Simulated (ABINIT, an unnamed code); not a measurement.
# Excitons of BaO (Fm-3m) on ever denser meshes, part 3 of 3

Wanted: excitons and ε₂ of BaO (Fm-3m), with cost.

ABINIT 10.8.3.22 (patched build) and the unnamed code; LDA and many-body steps on it, plane waves. Known limits of the many-body steps: not at the basis limit; no spin-orbit coupling; coarse k mesh; bindings not settled in the k mesh.

So far. Step 13 (Empty states on the mesh, 8×8×8 mesh, 22 bands): On this mesh the gap is 1.826 eV.

The database entry behind the starting cell differs from later determinations by our own check (about 0.7 % short), so it need not match the best structure at ambient conditions.

## 14. Denser, shifted k mesh (8×8×8)

This step: Bethe-Salpeter equation on LDA with a scissors shift, plane waves, norm-conserving pseudopotentials.

run.abi

```
acell 3*1.0 Angstrom
rprim 
  -0.000000000000 2.750000000000 2.750000000000
  2.750000000000 -0.000000000000 2.750000000000
  2.750000000000 2.750000000000 -0.000000000000
ntypat 2
znucl 56 8
natom 2
typat 1 2
xred 
  0.000000000000 0.000000000000 0.000000000000
  0.500000000000 0.500000000000 0.500000000000
pp_dirpath "pseudos"
pseudos "Ba.upf, O.upf"
ecut 36
ngkpt 8 8 8
nshiftk 1
shiftk 0.11 0.21 0.31
kptopt 3
chksymbreak 0
istwfk *1
occopt 1
irdwfk 1
optdriver 99
bs_calctype 1
mbpt_sciss 1.307 eV
bs_loband 6
nband 12
bs_exchange_term 1
bs_coulomb_term 21
bs_coupling 0
bs_algorithm 2
bs_freq_mesh 0 9 0.05 eV
zcut 0.15 eV
ecuteps 3
ecutwfn 18
inclvkb 2
mdf_epsinf 4.25
irdden 1
bs_haydock_niter 300
bs_haydock_tol -0.02 0
indata_prefix "in"
outdata_prefix "out"
tmpdata_prefix "tmp"
```

Command:

```
abinit run.abi > log
```

Numbers of over 12 decimals in the logs are rounded to 6 here.

The program printed:

```text
.Version 10.8.3.22 of ABINIT. v10.8.2 released Aug 2026.

 Symmetries : space group Fm -3 m (#225); Bravais cF (face-center cubic)
[... echo of the input left out ...]
== DATASET  1 ==================================================================
-   mpi_nproc: 1, omp_nthreads: -1 (-1 if OMP is not activated)

--- !DatasetInfo
iteration_state: {dtset: 1, }
dimensions: {natom: 2, nkpt: 512, mband: 12, nsppol: 1, nspinor: 1, nspden: 1, mpw: 1039, }
cutoff_energies: {ecut:  18.0, pawecutdg:  -1.0, }
[...]
0.0500   3.2448   0.0014   2.8166   0.0006   3.2270   0.0012
   0.1000   3.2456   0.0028   2.8169   0.0012   3.2276   0.0024
[...]
0.4000   3.2598   0.0116   2.8230   0.0049   3.2396   0.0098
   0.4500   3.2639   0.0132   2.8247   0.0056   3.2431   0.0110

== END DATASET(S) ==============================================================
================================================================================

 -outvars: echo values of variables after computation  --------
           etotal      0.0000000000E+00
            nband          12
             nkpt         512
          spgroup         225
 [... the other variables as echoed above ...]

 Calculation completed.
```

This step gave:

- direct gap of the transition levels: 3.158 eV
- transitions in the window: 6144
- Coulomb term of one mesh cell: 0.3471 eV

## 15. First band above the last

run.abi: that of step 14 with these lines changed.

```diff
@@ -15,6 +15,6 @@
 ecut 36
-ngkpt 8 8 8
+ngkpt 4 4 4
 nshiftk 1
-shiftk 0.11 0.21 0.31
-kptopt 3
+shiftk 0 0 0
+kptopt 1
 chksymbreak 0
@@ -26,17 +26,14 @@
 mbpt_sciss 1.307 eV
-bs_loband 6
-nband 12
+bs_loband 11
+nband 10
 bs_exchange_term 1
-bs_coulomb_term 21
+bs_coulomb_term 11
 bs_coupling 0
-bs_algorithm 2
-bs_freq_mesh 0 9 0.05 eV
+bs_algorithm 1
+bs_freq_mesh 0 6 0.05 eV
 zcut 0.15 eV
-ecuteps 3
+ecuteps 3.6
 ecutwfn 18
 inclvkb 2
-mdf_epsinf 4.25
-irdden 1
-bs_haydock_niter 300
-bs_haydock_tol -0.02 0
+irdscr 1
 indata_prefix "in"
```

Command:

```
abinit run.abi > log
```

The program printed:

```text
.Version 10.8.3.22 of ABINIT. v10.8.2 released Aug 2026.

 Symmetries : space group Fm -3 m (#225); Bravais cF (face-center cubic)
================================================================================
 Values of the parameters that define the memory need of the present run
     intxc =       0    ionmov =       0      iscf =       7    lmnmax =       6
     lnmax =       6     mgfft =      30  mpssoang =       3    mqgrid =    3001
     natom =       2  nloc_mem =       1    nspden =       1   nspinor =       1
    nsppol =       1      nsym =      48    n1xccc =    2501    ntypat =       2
    occopt =       1   xclevel =       1
-    mband =          10        mffmem =           1         mkmem =           8
       mpw =        1036          nfft =       27000          nkpt =           8
================================================================================
  Rough estimation (10% accuracy) of disk space for files :
================================================================================

--------------------------------------------------------------------------------
------------- Echo of variables that govern the present computation ------------
--------------------------------------------------------------------------------
 -outvars: echo values of preprocessed input variables --------
            acell      1.8897261259E+00  1.8897261259E+00  1.8897261259E+00 Bohr

     bs_algorithm           1
     bs_freq_mesh      0.00000000E+00  2.20495933E-01  1.83746611E-03 Hartree
        bs_loband          11
      chksymbreak           0
             ecut      1.80000000E+01 Hartree
          ecuteps      3.60000000E+00 Hartree
          ecutwfn      1.80000000E+01 Hartree
-          fftalg         112
           irdscr           1
[...]
8)    -2.50000000E-01  5.00000000E-01  2.50000000E-01       0.09375

 Together with 48 symmetry operations and time-reversal symmetry
 yields    64 points in the full Brillouin Zone.

 vcoul_init : cutoff-mode = AUXILIARY_FUNCTION
 q-points for optical limit:   1
     1)      0.000010    0.000020    0.000030
 setmesh: FFT mesh size selected  =    24x   24x   24
          total number of points  =        13824

 ==== Fundamental parameters for the solution of the Bethe-Salpeter equation: ====
 Algorithm: Direct diagonalization.
 Dimension of the v, W matrices,  npweps  = 89
 Cutoff for the wavefunctions,    npwwfn  = 965
 Number of k-points in the IBZ,   nkibz   = 8
 Highest empty band included,     nband   = 10
 === Spin UP ===
 Number of resonant transitions          0
 Lowest occupied state                   11
 Highest occupied state                  8
 Lowest unoccupied state                 9
 Highest unoccupied state                10
 Minimum frequency [eV]           Emin    =   0.00
 Maximum frequency [eV]           Emax    =   6.00
 Frequency step [eV]              dE      =   0.05
 Lorentzian broadening [eV]       eta     =   0.15
 RPA L0 with KS energies and KS wavefunctions
 Scissors operator energy [eV] =          1.31
 Local fields effects (v term) included
 Excitonic effects (W term) included
 Full W_GG' included
 W is read from an external SCR file
 Resonant-only calculation (Hermitian case)

 Calculating epsilon_Macro(q-->0,w), along the following directions:
 q = (  0.955039  0.000000  0.000000) [r.l.u.]
 q = (  0.000000  0.955039  0.000000) [r.l.u.]
 q = (  0.000000  0.000000  0.955039) [r.l.u.]
 q = (  0.000000  0.827088  0.827088) [r.l.u.]
 q = (  0.827088  0.000000  0.827088) [r.l.u.]
 q = (  0.827088  0.827088  0.000000) [r.l.u.]
 Number of electrons calculated from density =   15.9906; Expected =   16.0000
 average of density, n =  0.056969
 r_s =    1.6122
 omega_plasma =   23.0237 [eV]

. Writing resonant excitonic Hamiltonian on file out_BSR; file size=   0.00 [Gb].

--- !ERROR
message: |
    Wrong number of transitions: my_hsize= 0

--- from the log ---
Wrong number of transitions: my_hsize= 0
```

The run stopped with an error.

The program's words: Wrong number of transitions: my_hsize= 0

The fault put into this input: a window without a filled band.

## 16. The runs together

| run | mesh | transitions | broadening (eV) | direct gap (eV) | lowest state (eV) | binding (eV) | mesh cell's term (eV) | tallest peak (eV) | height |
| --- | --- | --- | --- | --- | --- | --- | --- | --- | --- |
| excitons | 4×4×4 | 768 | 0.15 | 3.108 | 2.439 | 0.669 | 0.677 | 6.15 | 8.77 |
| triplet (no exchange term) | 4×4×4 | 768 | 0.15 | 3.108 | 2.433 | 0.675 | 0.677 | - | - |
| beyond Tamm-Dancoff | 4×4×4 | 768 | 0.15 | 3.108 | 2.440 | 0.668 | 0.677 | 6.15 | 8.68 |
| RPA with local fields (no direct term) | 4×4×4 | 768 | 0.15 | 3.108 | - | - | - | 8.55 | 6.28 |
| model screening | 4×4×4 | 768 | 0.15 | 3.108 | - | - | 0.694 | 6.10 | 9.03 |
| denser, shifted k mesh (6×6×6) | 6×6×6 | 2592 | 0.15 | 3.196 | - | - | 0.463 | 6.70 | 6.55 |
| denser, shifted k mesh (8×8×8) | 8×8×8 | 6144 | 0.15 | 3.158 | - | - | 0.347 | 6.90 | 6.05 |

## 17. What came out

```yaml
excitons: lowest state 2.439 eV (not settled in the k mesh)
triplet_no_exchange_term: lowest state 2.433 eV (not settled in the k mesh)
beyond_tamm_dancoff: lowest state 2.440 eV (not settled in the k mesh)
rpa_with_local_fields_no_direct_term: tallest peak 8.6 eV
model_screening: tallest peak 6.1 eV
denser_shifted_k_mesh_6x6x6: tallest peak 6.7 eV
denser_shifted_k_mesh_8x8x8: tallest peak 6.9 eV
```

What this shows: On the 4×4×4 mesh the lowest exciton lies at 2.439 eV, 0.669 eV below the direct gap; one cell of the mesh carries a screened Coulomb term of 0.68 eV, so this binding is not shown settled. That state is dark or weak; the first strong one lies at 2.656 eV. Bindings below are those of the lowest state. Triplet (no exchange term), against «excitons (4×4×4)»: the lowest state moves by −0.006 eV (keys changed: bs_exchange_term and bs_freq_mesh). Triplets are dark. Beyond Tamm-Dancoff, against «excitons (4×4×4)»: the lowest state stays within 0.01 eV (keys changed: bs_coupling and bs_freq_mesh). RPA with local fields (no direct term), against «excitons (4×4×4)»: the tallest peak goes from 6.15 eV to 8.55 eV (keys changed: bs_coulomb_term, bs_algorithm, bs_haydock_niter and bs_haydock_tol). Model screening, against «excitons (4×4×4)»: the tallest peak goes from 6.15 eV to 6.10 eV (keys changed: bs_coulomb_term, bs_algorithm, irdscr, mdf_epsinf, irdden, bs_haydock_niter and bs_haydock_tol). Denser, shifted k mesh (6×6×6), against «model screening (4×4×4)»: the tallest peak goes from 6.10 eV to 6.70 eV (keys changed: ngkpt, shiftk, kptopt and ecuteps). Denser, shifted k mesh (8×8×8), against «denser, shifted k mesh (6×6×6)»: the tallest peak goes from 6.70 eV to 6.90 eV (keys changed: ngkpt). For «beyond Tamm-Dancoff» the program prints the energy to 0.01 eV alone, so further digits and smaller shifts mean nothing. A rigid shift treats all transitions alike. In the G0W0 table the openings from the upper filled bands to the empty bands at the same k run from +1.30 to +1.67 eV (median +1.61), where the shift is +1.31 eV, so peaks stand off by such differences. Lines within a few meV of each other can be one level split by numerical noise, or distinct levels. Screening is static and electronic alone, and only transitions inside the band window count. The 4×4×4 mesh is coarse for this cell, which bears on the long-range parts of exchange and screening. The many-body steps are scalar-relativistic: spin-orbit coupling is not in them.

[Paths, hosts, dates, memory and timing lines, banners, echoed tables and standing remarks are left out of the program output.]

[Logs are printed without paths, hosts, clocks, repeated set-up lines and the standing remarks that a program may print on its own settings, such as how far it seeks lower states.]

[Runs of the session that timed out or met a known fault of the program may be left out.]

[Hosts, paths, dates, database ids (printed as entryN), source tags and the programs' standing remarks are cut or masked in the printed files.]

[G0W0 gaps are taken among the corrected bands and points alone; a level outside them can change the order at an edge.]

[Where the unnamed code stands beside ABINIT at settings called matched, ABINIT's density can come from a denser mesh and the files from another edition; pairs whose starting gaps differed by over 0.03 eV were left out, so agreement reads better than it is.]
